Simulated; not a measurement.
# CoSi2 (Fm-3m): in-plane stress against strain, fitted and tested on a withheld row

The database entry behind the starting cell differs from later determinations by our own check (0.1 to 0.3 % short, probably kX units), so it need not match the best structure at ambient conditions.

System: CoSi2 (Fm-3m), 2 Si and 1 Co in the cell. From the study “CoSi2 (Fm-3m): modes against biaxial strain in the (001) plane”.

Method: DFT PBEsol, scalar-relativistic, plane waves, PAW; PAW set soft_1. Settings shared by all rows: cutoff 420 eV. The runs are without spin polarisation, although the cell has an odd electron count. The PAW files were made for PBE; the program adapts parts of them to the functional of the run, but their partial waves stay those of PBE, an approximation that was not tested in this session. Only the zone centre was solved, so an instability at another wavevector cannot show here.

Stress is positive in compression; energies are extrapolated to zero smearing, and E0 is that at rest; the edges not held and the atoms are relaxed in each cell; all runs use 16×16×16 k points and Methfessel-Paxton smearing of 0.2 eV.

Computed values, one withheld:

```
strain (%)  in-plane stress (GPa)
        -4                   9.33
        -3                   6.85
        -2                   4.51
        -1                   2.26
         0                   0.00
         1                  -2.28
         2                  -4.58
         3                  -6.90
         4                      ?
```

**Question.** Choose a law, fit it, and give the withheld in-plane stress (strain = 4 %).

**Law.** Hooke's law makes the stress proportional to the strain at first, and higher-order elasticity bends the line, so a cubic is fitted; stress is positive in compression. In symbols, σ = c0 + c1 x + c2 x² + c3 x³, x in %, with in-plane stress in GPa.

**Fit.** Least squares on 8 rows gives c0 = -0.016342, c1 = -2.2484, c2 = -4.6537e-4 and c3 = -0.0054293.

| strain (%) | computed | fit | computed − fit |
| --- | --- | --- | --- |
| -4 | 9.33 | 9.317 | 0.013 |
| -3 | 6.85 | 6.871 | -0.021 |
| -2 | 4.51 | 4.522 | -0.012 |
| -1 | 2.26 | 2.237 | 0.023 |
| 0 | 0.00 | -0.016 | 0.016 |
| 1 | -2.28 | -2.271 | -0.009 |
| 2 | -4.58 | -4.558 | -0.022 |
| 3 | -6.90 | -6.912 | 0.012 |

The slope at zero strain gives a biaxial modulus of −100 c1 = 225 GPa in the (001) plane.

**Prediction.** At strain = 4 % the law predicts -9.365 GPa. The computed value is -9.21 GPa, 0.155 above the prediction (1.7 % of it). The row lies beyond the fitted rows, so this is an extrapolation. The miss is 9.2 times the rms residual of the fit, 0.017.

Wall times in the study that this comes from, which may hold more runs than are used here (PBEsol, CoSi2, 3 atoms, cutoff 420 eV), all on 4 threads of Intel Xeon at 2.50GHz (Skylake/Cascade Lake), shared host:

| run | k-mesh | runs | wall time |
| --- | --- | --- | --- |
| cell relaxation | 14×14×14 | 1 | 24 s |
| cell relaxation | 16×16×16 | 9 | 22 to 58 s each |
| DFPT phonons | 16×16×16 | 9 | 59 s to 2.5 min each |

[Logs are printed without paths, hosts, clocks, repeated set-up lines and the standing remarks that a program may print on its own settings, such as how far it seeks lower states.]

[Hosts, paths, dates, database ids (printed as entryN), source tags and the programs' standing remarks are cut or masked in the printed files.]
